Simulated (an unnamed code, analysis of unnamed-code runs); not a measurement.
# Hyperfine coupling of the V_K centre in CaF2 (r2SCAN), part 2 of 2

Subject: V_K centre in CaF2. Wanted: its hyperfine coupling, in one set-up (r2SCAN, 108-site cell, r2SCAN lattice, 500 eV, k: the single point 1/4 1/4 1/4). The model is a cell of 108 host atoms. The isotropic coupling follows from the spin density at the nucleus, the nuclear g-factor and the total spin. A meta-GGA costs about twice a GGA and mends lattice constants and part of the gap.

unnamed code; r2SCAN, 108-site cell, r2SCAN lattice, 500 eV, k: the single point 1/4 1/4 1/4.

So far: Set-up; Relaxation, charge +1.

**2. Relaxation, charge +1 (continued)**

Level of this step: plane-wave PAW DFT, r2SCAN; relaxation of all atoms of a defect supercell (unnamed code).

Relaxation path:

```csv
step,energy less that of the first step (eV),largest force component (eV/Å)
1,0.0000,3.5223
2,-0.8293,0.9787
3,-0.9986,0.4649
4,-1.2105,0.0741
5,-1.2309,0.0196
```

Forces are held to the 4 operations that the run works with; a distortion that breaks them can't arise in this run.

The atoms that moved most (Å):

| atom | dx | dy | dz | length |
| --- | --- | --- | --- | --- |
| F56 | 0.000 | 0.000 | 0.389 | 0.389 |
| F9 | 0.000 | 0.000 | -0.389 | 0.389 |

The atoms nearest to the centre after the run:

```
atom  distance (Å)
  F9         1.358
 F56         1.358
Ca55         1.924
Ca58         1.924
 F20         3.040
 F44         3.040
 F21         3.040
 F45         3.040
 F47         3.040
 F23         3.040
 F18         3.040
 F42         3.040
```

Among the bonds that opened: F56–F9 1.94 to 2.72 Å.

This step gave:

* free energy: -124135.1167 eV
* smearing term TS: 0.007600 eV
* total moment: 1.0000 μB
* integral of the absolute spin density: 1.142 μB
* spin contamination: 2.72e-4

The relaxation ends 11 meV an atom lower, with a largest force component of 0.020 eV/Å.

**3. Contact spin densities**

The relaxed structure is kept, and the final numbers are taken at the final level and k-points.

This step: plane-wave PAW DFT, r2SCAN; single point of a defect supercell.

Contents of point/input.yaml:

```yaml
crystal:
  lattice:
    - [0.0, 8.15821293, 8.15821293]
    - [8.15821293, 0.0, 8.15821293]
    - [10.87761723, 10.87761723, 0.0]
  atoms:
    - { symbol: Ca, position: [1.7607e-05, 1.7607e-05, 6.4038e-05] }
    - { symbol: F, position: [0.08321919, 0.08321919, 0.062661604] }
[... 6 atom lines left out ...]
    - { symbol: F, position: [0.250075717, 0.250075717, 0.687477462] }
[... 8 atom lines left out ...]
    - { symbol: F, position: [0.250038052, 0.583328287, 0.437517151] }
[... 1 atom line left out ...]
    - { symbol: F, position: [0.083360333, 0.416663205, 0.562556553] }
    - { symbol: F, position: [0.250003462, 0.583306334, 0.687443447] }
[... 1 atom line left out ...]
    - { symbol: F, position: [0.08333838, 0.416628615, 0.812482849] }
[... 18 atom lines left out ...]
    - { symbol: F, position: [0.583328287, 0.250038052, 0.437517151] }
[... 1 atom line left out ...]
    - { symbol: F, position: [0.416663205, 0.083360333, 0.562556553] }
    - { symbol: F, position: [0.583306334, 0.250003462, 0.687443447] }
[... 1 atom line left out ...]
    - { symbol: F, position: [0.416628615, 0.08333838, 0.812482849] }
[... 7 atom lines left out ...]
    - { symbol: Ca, position: [0.333303331, 0.333303331, 0.499967517] }
    - { symbol: F, position: [0.41659095, 0.41659095, 0.562522538] }
[... 1 atom line left out ...]
    - { symbol: Ca, position: [0.333363335, 0.333363335, 0.750032483] }
[... 49 atom lines left out ...]
    - { symbol: F, position: [0.916886479, 0.916886479, 0.937276488] }
total_charge: 1
basis:
  ecutwfc: 500
  xc_grid: 2
hamiltonian:
  xc: r2scan
kpoints:
  mp_grid: { grid: [1, 1, 1], shift: [0.25, 0.25, 0.25] }
magnetization:
  spin_polarized: true
  initial_magnetization: 1
  spin_locking: { lock_magnetization: hard }
scf:
  occupations: { method: fermi_dirac, width: 0.01 }
  max_iter: 120
output:
  forces: true
  efg: {}
  eigenvalues: true
checkpoint:
  read: "../relax.run"
```

Command:

```bash
dft run input.yaml --threads 4 --pin off --max-ram 14131MiB --backend cpu --events-out ev --progress --plain --runs-dir out
```

Numbers of over 12 decimals in the logs are rounded to 6 here.

The log of the run:

```text
[...]
Crystal: 108 atoms, lattice volume = 1447.951 Å³
Basis set: ecut = 500 eV, 36685 PW (Γ), exchange–correlation on 180×180×240 points (8 copies of the dense FFT grid, shifted against one another)
Bands: 540, of which v1, the nominal top of the filled ones, is band 432 counted from 1 (431 counted from 0)
Symmetry: 4 space group operations
[...]
k-points: 1
[...]
Stability of the state it starts from, as read at its close in the collinear treatment: not read, because the mixer in use, unlike msr1, does not test its closes by its own steps (another_mixer); its run was given moments
Starting moments: Σ|m| = 1 μB on 108 of 108 sites; this step starts from the density that it was given
[...]
atom  23  F  V_zz =    +0.726744   η = 0.0391   by run symmetry: allowed
[...]
atom  44  F  V_zz =    +0.711445   η = 0.0387   by run symmetry: allowed
[...]
atom  45  F  V_zz =    +0.711445   η = 0.0387   by run symmetry: allowed
[...]
atom  47  F  V_zz =    +0.726744   η = 0.0391   by run symmetry: allowed
[...]
atom  55  Ca V_zz =    -0.018460   η = 0.5548   by run symmetry: allowed
[...]
atom  56  F  V_zz =    +0.780681   η = 0.0206   by run symmetry: allowed
[...]
atom  58  Ca V_zz =    -0.018460   η = 0.5548   by run symmetry: allowed
[...]
--- Band table (eV) ---
[...]
[key lines of the parts left out:]
SCF converged after 2 iterations
Magnetization: 1.0000 μB (432.0000 up, 431.0000 down)
Free energy (F): -124135.116698 eV
Fermi energy:    2.778591 (↑ 6.910560, ↓ 2.777226) eV
```

It took 53 s on 4 threads of Arm Neoverse V1, shared host; peak memory 7.7 GiB; 3.4 min of CPU time.

Read from the output:

```yaml
free_energy: -124135.1167 eV
smearing_term_ts: 0.007600 eV
total_moment: 1.0000 μB
integral_of_the_absolute_spin_density: 1.142 μB
spin_contamination: 2.72e-4
```

The atoms' spheres hold 1.04 of the 1 μB, none over 0.02 μB.

Contact couplings A = (2/3) μ0 ge μB gN μN ρs / (2S h), for each element's most abundant magnetic isotope:

| atom | isotope | distance from the centre (Å) | contact spin density (e/Å³) | A (MHz) |
| --- | --- | --- | --- | --- |
| F9 | 19F | 1.36 | 0.0132 | 8.2 |
| F56 | 19F | 1.36 | 0.0132 | 8.2 |
| F11 | 19F | 4.08 | 0.0127 | 7.9 |
| F54 | 19F | 4.08 | 0.0127 | 7.9 |
| F101 | 19F | 6.79 | 0.0122 | 7.6 |
| F108 | 19F | 6.79 | 0.0122 | 7.6 |
| F18 | 19F | 3.04 | 0.0121 | 7.5 |
| F23 | 19F | 3.04 | 0.0121 | 7.5 |
| F42 | 19F | 3.04 | 0.0121 | 7.5 |
| F47 | 19F | 3.04 | 0.0121 | 7.5 |

**4. Summary of results**

| Item | Value |
| --- | --- |
| 19F of the F2- molecule, contact part | 8.2 MHz |
| integral of the absolute spin density | 1.14 μB |
| time of the whole chain | 12 min on 4 threads |

In words: 19F of the F2- molecule, contact part: computed 8.2 MHz, measured 748.3 MHz; 740.1 MHz (99 %) below the measurement. The spin is not held on one site here (at most 0.02 μB on an atom), so the state computed is not the localised centre that was measured. Semilocal functionals spread the hole over the crystal through their self-interaction error; enough exact exchange binds it in the molecule. Only the isotropic (Fermi contact) part is computed, with core polarisation; no vibrational averaging.

[Logs are printed without paths, hosts, clocks, repeated set-up lines and the standing remarks that a program may print on its own settings, such as how far it seeks lower states.]

[Hosts, paths, dates, database ids (printed as entryN), source tags and the programs' standing remarks are cut or masked in the printed files.]

[For some hosts the program warned that the k-mesh of the response run may be too coarse for force constants and the static dielectric constant; such warnings are not shown here.]
